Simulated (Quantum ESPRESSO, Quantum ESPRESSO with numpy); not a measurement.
# ZnO (2H polytype, cell built by hand): band edges, effective masses and transport, part 2 of 2

How do electrons and holes move in ZnO (2H polytype, cell built by hand)? Find the band edges, their curvature and the transport coefficients against doping.

Quantum ESPRESSO 7.5; DFT PBEsol, scalar-relativistic, plane waves, GBRV ultrasoft pseudopotentials.

So far. Step 6 (Bands along a path): The path shows a direct gap of 0.72 eV (valence top at Γ, conduction bottom at Γ). Step 7 (Curvature at the band edges): The refined gap is 0.723 eV, within a few meV of the value on the ground-state mesh.

## (8) Transport from the interpolated bands

Boltzmann transport with one relaxation time: doping only moves the chemical potential, and τ drops out of the Seebeck and Hall coefficients.

This step: DFT PBEsol, scalar-relativistic, plane waves, GBRV ultrasoft pseudopotentials (Quantum ESPRESSO with numpy post-processing).

This step gave:

- hole density-of-states mass at 300 K: 2.98 m_e, all valleys
- electron density-of-states mass at 300 K: 0.151 m_e, all valleys; rough where light
- gap used: 0.7228 eV

Rigid bands, constant relaxation time; rows that the mesh does not resolve are left out; y agrees with x. Transport, by row:

```
T (K)  doping (cm^-3, + holes)  mu - E_VBM (eV)  S x (uV/K)  S z (uV/K)  sigma/tau x (1/(Ω m s))  sigma/tau z (1/(Ω m s))  kappa_e/tau x (W/(m K s))  kappa_e/tau z (W/(m K s))  S² sigma/tau x (W/(m K² s))  S² sigma/tau z (W/(m K² s))  R_H, B along z (cm³/C)  Lorenz number (1e-8 V²/K²)  conductivity mass (m_e)  minority/majority carriers  mean S with tau ~ 1/DOS (uV/K)
  300                 -1.00e21            1.908       -11.9        -9.5                  5.91e19                  6.21e19                    4.37e14                    4.55e14                       8.43e9                       5.55e9                -0.00627                        2.46                    0.469                    1.10e-33                            -0.6
  300                 -3.00e20            1.403       -15.9       -17.6                  2.46e19                  2.75e19                    1.81e14                    1.95e14                       6.23e9                       8.51e9                 -0.0209                        2.42                    0.331                    1.20e-24                            -5.9
  300                 -1.00e20            1.113       -27.1       -27.9                  1.08e19                  1.12e19                    7.75e13                    8.22e13                       7.95e9                       8.75e9                 -0.0624                         2.4                    0.257                    2.60e-19                            -8.6
  300                  1.00e17           0.1851       829.9       841.2                  1.62e15                  1.02e15                     8.89e9                     6.25e9                       1.12e9                       7.22e8                     109                        1.88                     1.98                     1.40e-8                           779.9
  300                  1.00e18           0.1256       631.6       642.8                  1.62e16                  1.02e16                    8.89e10                    6.25e10                       6.48e9                       4.22e9                    10.8                        1.88                     1.98                    1.40e-10                           581.6
  300                  3.00e18            0.097         537       548.3                  4.87e16                  3.06e16                    2.67e11                    1.88e11                      1.40e10                       9.21e9                    3.61                        1.88                     1.98                    1.50e-11                           487.1
  300                  1.00e19           0.0654       433.7         445                  1.62e17                  1.02e17                    8.91e11                    6.28e11                      3.05e10                      2.02e10                    1.08                        1.88                     1.98                    1.30e-12                             384
  300                  3.00e19           0.0356       340.1       351.6                  4.86e17                  3.07e17                    2.69e12                    1.90e12                      5.62e10                      3.79e10                   0.356                         1.9                     1.98                    1.40e-13                           290.9
  300                  1.00e20         -2.00e-4       240.5       252.5                  1.61e18                  1.03e18                    9.15e12                    6.49e12                      9.29e10                      6.54e10                   0.103                        1.95                     1.99                    1.10e-14                           192.6
  300                  3.00e20          -0.0413       157.5       170.3                  4.68e18                  3.09e18                    2.86e13                    2.06e13                      1.16e11                      8.97e10                  0.0311                        2.08                     2.04                    7.10e-16                           111.6
  300                  1.00e21          -0.1095        91.5       105.2                  1.42e19                  1.03e19                    9.78e13                    7.52e13                      1.18e11                      1.14e11                 0.00798                        2.34                     2.19                    1.50e-17                            50.6
  600                 -3.00e20            1.397       -32.8         -34                  2.45e19                  2.70e19                    3.54e14                    3.86e14                      2.64e10                      3.11e10                 -0.0209                         2.4                    0.334                    2.50e-12                            -9.8
  600                 -1.00e20            1.104       -54.5       -58.5                  1.06e19                  1.11e19                    1.48e14                    1.56e14                      3.16e10                      3.80e10                 -0.0631                        2.33                    0.261                     2.10e-9                           -17.5
  600                 -3.00e19           0.9071       -99.7        -104                  3.97e18                  3.92e18                    5.09e13                    5.14e13                      3.94e10                      4.24e10                  -0.211                        2.15                    0.214                     3.20e-7                           -49.7
  600                 -3.00e18           0.7113      -255.5      -259.6                  4.67e17                  4.46e17                    5.24e12                    5.15e12                      3.05e10                      3.00e10                   -2.11                        1.89                    0.184                     1.40e-4                          -198.2
  600                 -1.00e18           0.6476      -345.6      -349.8                  1.58e17                  1.51e17                    1.78e12                    1.74e12                      1.89e10                      1.84e10                   -6.33                        1.88                    0.181                      0.0014                          -286.5
  600                 -1.00e17           0.5319      -513.6      -521.8                  1.83e16                  1.73e16                    5.17e11                    4.31e11                       4.83e9                       4.72e9                   -54.5                        4.52                        -                        0.12                          -470.9
  600                  1.00e17           0.4221          -5      -108.9                  3.85e15                  3.27e15                    1.56e12                    1.30e12                        95200                     38800000                    -134                          67                        -                        0.12                          -641.8
  600                  1.00e18           0.3095       706.1       718.5                  1.50e16                  1.08e16                    5.67e11                    5.24e11                       7.46e9                       5.58e9                    7.75                        6.78                     2.08                      0.0015                            -265
  600                  3.00e18           0.2527       635.6         656                  4.42e16                  3.18e16                    6.53e11                    5.53e11                      1.79e10                      1.37e10                       3                        2.58                     2.11                     1.70e-4                           352.9
  600                  1.00e19           0.1902       534.9       556.2                  1.47e17                  1.06e17                    1.77e12                    1.45e12                      4.20e10                      3.27e10                   0.915                        2.08                     2.12                     1.50e-5                           453.5
  600                  3.00e19           0.1325         441       462.4                  4.40e17                  3.17e17                    5.22e12                    4.25e12                      8.56e10                      6.78e10                   0.304                        2.04                     2.12                     1.70e-6                             380
  600                  1.00e20           0.0674       339.3       360.7                  1.46e18                  1.06e18                    1.74e13                    1.42e13                      1.68e11                      1.38e11                  0.0902                        2.05                     2.13                     1.40e-7                           281.1
  600                  3.00e20           0.0026       250.3       271.6                  4.30e18                  3.19e18                    5.24e13                    4.29e13                      2.70e11                      2.35e11                  0.0292                        2.09                     2.15                     1.40e-8                             194
  600                  1.00e21          -0.0851       164.1         184                  1.37e19                  1.09e19                    1.74e14                    1.45e14                      3.70e11                      3.68e11                 0.00831                        2.15                     2.21                    7.50e-10                           114.9
  900                 -3.00e20            1.387       -49.3       -50.3                  2.42e19                  2.66e19                    5.16e14                    5.56e14                      5.88e10                      6.75e10                 -0.0211                        2.35                    0.338                     4.50e-8                           -13.1
  900                 -1.00e20            1.089       -81.2         -86                  1.04e19                  1.09e19                    2.08e14                    2.19e14                      6.83e10                      8.04e10                 -0.0638                        2.24                    0.268                     6.30e-6                           -30.6
  900                 -3.00e19           0.8814      -140.9      -146.5                  3.75e18                  3.76e18                    6.89e13                    7.09e13                      7.44e10                      8.06e10                  -0.214                        2.06                    0.226                     3.10e-4                           -81.2
  900                 -1.00e19            0.754      -215.6      -221.2                  1.37e18                  1.34e18                    2.45e13                    2.48e13                      6.36e10                      6.58e10                  -0.639                        2.01                    0.208                      0.0047                          -153.5
  900                 -3.00e18           0.6484      -300.3        -307                  4.52e17                  4.40e17                    1.11e13                    1.06e13                      4.07e10                      4.15e10                      -2                        2.72                        -                       0.058                          -245.1
  900                 -1.00e18           0.5822      -338.4      -349.6                  2.10e17                  2.04e17                    1.16e13                    1.03e13                      2.41e10                      2.49e10                   -4.21                        5.96                        -                         0.3                          -312.8
  900                 -1.00e17             0.54      -320.8      -341.2                  1.32e17                  1.26e17                    1.54e13                    1.33e13                      1.36e10                      1.47e10                   -6.35                        12.6                        -                        0.88                            -358
  900                  1.00e17           0.5302      -306.5      -330.2                  1.19e17                  1.14e17                    1.66e13                    1.44e13                      1.12e10                      1.24e10                   -6.86                          15                        -                        0.88                          -368.2
  900                  1.00e18           0.4891      -178.4        -221                  8.40e16                  7.81e16                    2.24e13                    1.96e13                       2.67e9                       3.81e9                   -8.02                        29.1                        -                        0.31                          -412.1
  900                  3.00e18           0.4273       205.1       154.2                  7.35e16                  6.36e16                    2.55e13                    2.37e13                       3.09e9                       1.51e9                      -4                        39.4                        -                       0.063                          -467.2
  900                  1.00e19           0.3383       519.9       522.8                  1.48e17                  1.20e17                    1.46e13                    1.42e13                      4.01e10                      3.28e10                   0.369                        11.6                     2.04                      0.0064                          -426.9
  900                  3.00e19            0.253       494.3       512.6                  4.18e17                  3.34e17                    1.16e13                    1.04e13                      1.02e11                      8.77e10                   0.269                        3.19                     2.17                     7.20e-4                            -8.4
  900                  1.00e20           0.1575       400.1       420.2                  1.38e18                  1.10e18                    2.57e13                    2.14e13                      2.21e11                      1.95e11                  0.0859                        2.09                     2.19                     6.30e-5                           279.4
  900                  3.00e20           0.0664       309.2       328.8                  4.10e18                  3.33e18                    7.37e13                    6.07e13                      3.92e11                      3.59e11                  0.0285                           2                      2.2                     6.50e-6                           244.7
  900                  1.00e21          -0.0468       214.9         232                  1.34e19                  1.13e19                    2.43e14                    2.01e14                      6.17e11                      6.06e11                 0.00839                        2.01                     2.23                     4.50e-7                           161.8
```

Mean of the diagonal. Table of Seebeck coefficient by p-type doping:

```csv
p-type doping (cm^-3),300 K (μV/K),600 K (μV/K),900 K (μV/K)
1.0e17,834,-39.6,-314
1.0e18,635,710,-193
3.0e18,541,642,188
1.0e19,437,542,521
3.0e19,344,448,500
1.0e20,244,346,407
3.0e20,162,257,316
1.0e21,96,171,221
```

Table of density of states by energy, zero at the valence-band maximum; read off at these points:

```csv
energy (eV),density of states (states/eV/cell)
-1.5,3.56
-1.4,4.34
-1.3,6.58
-1.2,5.18
-1.1,4.98
-1.0,4.61
-0.9,4.06
-0.8,3.50
-0.7,2.90
-0.6,2.33
-0.5,2.03
-0.4,1.74
-0.3,1.37
-0.2,1.04
-0.1,0.604
0.0,0.054
0.1,0
0.2,0
0.3,0
0.4,0
0.5,0
0.6,0
0.7,0
0.8,0.002
0.9,0.009
1.0,0.012
1.1,0.022
1.2,0.0360
1.3,0.036
1.4,0.0530
1.5,0.058
1.6,0.046
1.7,0.0730
1.8,0.076
1.9,0.0810
2.0,0.101
2.1,0.127
2.2,0.116
```

The hot, lightly doped rows show conduction by both carriers. Its onset is set by the gap, which a semilocal level does not get right.

Settings: bands on 18×18×8 points, 1205 star functions (5 a point), sums on 99×99×55; no shift of the gap.

The thermal density-of-states mass of electrons, 0.15 mₑ, agrees with 0.14 mₑ from the curvature and the valley count.

## (9) What came out

```json
{
 "gap": "0.723 eV, direct",
 "valence-band maximum": "Γ",
 "conduction-band minimum": "Γ",
 "electron masses (mₑ)": "0.134, 0.134, 0.137",
 "hole masses along [100], from the top branch down (mₑ)": "2.57, 0.148, 2.35",
 "hole masses along [001], from the top branch down (mₑ)": "2.85, 2.85, 0.15",
 "Seebeck coefficient at 300 K, p-type 1e19 cm⁻³ (x, y, z)": "434, 434, 445 µV/K"
}
```

What this shows: ZnO (2H polytype, cell built by hand) has a direct gap of 0.72 eV at this level, from Γ to Γ, with conductivity masses of 0.14 mₑ (from the curvature) for electrons and 2.0 mₑ (thermal average) for holes. The conduction valley is nearly isotropic. The valence top is 2-fold degenerate, so holes have several branches whose masses depend on direction. At 1e20 cm⁻³ and 300 K the power factor over τ is larger for holes, by a factor of 10; equal relaxation times are assumed, which favours heavy bands. At low doping and high temperature, carriers excited across this gap cut the Seebeck coefficient and raise the Lorenz number. In a two-band k·p picture mₑ/m* = 1 + E_P/E_g, which gives a Kane energy of 5 eV: the mass scales with the gap, so a level that opens the gap makes the electrons heavier. Between 1e17 and 1e18 cm⁻³ the Seebeck coefficient of holes falls by 198 µV/K, the (k/e) ln 10 = 198 µV/K a decade of a non-degenerate gas. The Lorenz number goes from 1.88 there (1.86 for one parabolic band at constant τ) to 2.34 at 1e21 cm⁻³, near the degenerate limit of 2.44, in 1e-8 V²/K². Semilocal functionals usually give gaps that are too small, and light masses that are too light along with them. The cell was built by hand with ideal stacking and relaxed free-standing, without a substrate.

Calculation against experiment:

```
                 quantity  measured  PBEsol GBRV ultrasoft, Quantum ESPRESSO
   lattice constant a (Å)   3.24945                           3.231 (-0.6 %)
   lattice constant c (Å)   5.20574                           5.213 (+0.1 %)
band gap (least gap) (eV)      3.38                          0.72 (-2.66 eV)
```

Measured values from arxiv:0808.0492 (2008) and pmc:10652265 (2023).

Verdict: The lattice constant a is off by -0.6 %: good agreement. The lattice constant c is off by +0.1 %: good agreement. The band gap is off by -2.66 eV: a clear miss. Local and semilocal functionals usually give gaps below the measured ones. Zero-point and thermal motion shift the measured gap. The grades are ours: good and fair within 0.7 and 1.5 % for the lattice constant a and 0.8 and 2 % for the lattice constant c. For lattice constants the calculation has a static lattice, without zero-point motion or thermal expansion (measured at up to 298 K).

Wall times in the study that this comes from, which may hold more runs than are used here (Quantum ESPRESSO's pw.x, PBEsol, ZnO, 4 atoms, cutoff 45 Ry), all on 4 MPI ranks of Intel Xeon at 2.70GHz, shared host:

| run | k-mesh | dense mesh | runs | wall time |
| --- | --- | --- | --- | --- |
| SCF | 6×6×4 | – | 1 | 8.2 s |
| cell relaxation | 9×9×4 | – | 1 | 2 min |
| SCF | 9×9×4 | – | 1 | 22 s |
| states at fixed density | 18×18×8 | 18×18×8 | 1 | 28 s |
| bands at fixed density | – | – | 2 | 16 to 25 s each |

Each time is that of one step. Some steps read the files of earlier runs, which need not all be listed here.

[Launcher and loader lines and one remark on files are left out of these logs.]

[Logs are printed without paths, hosts, clocks, repeated set-up lines and the standing remarks that a program may print on its own settings, such as how far it seeks lower states.]

[Hosts, paths, dates, database ids (printed as entryN), source tags and the programs' standing remarks are cut or masked in the printed files.]
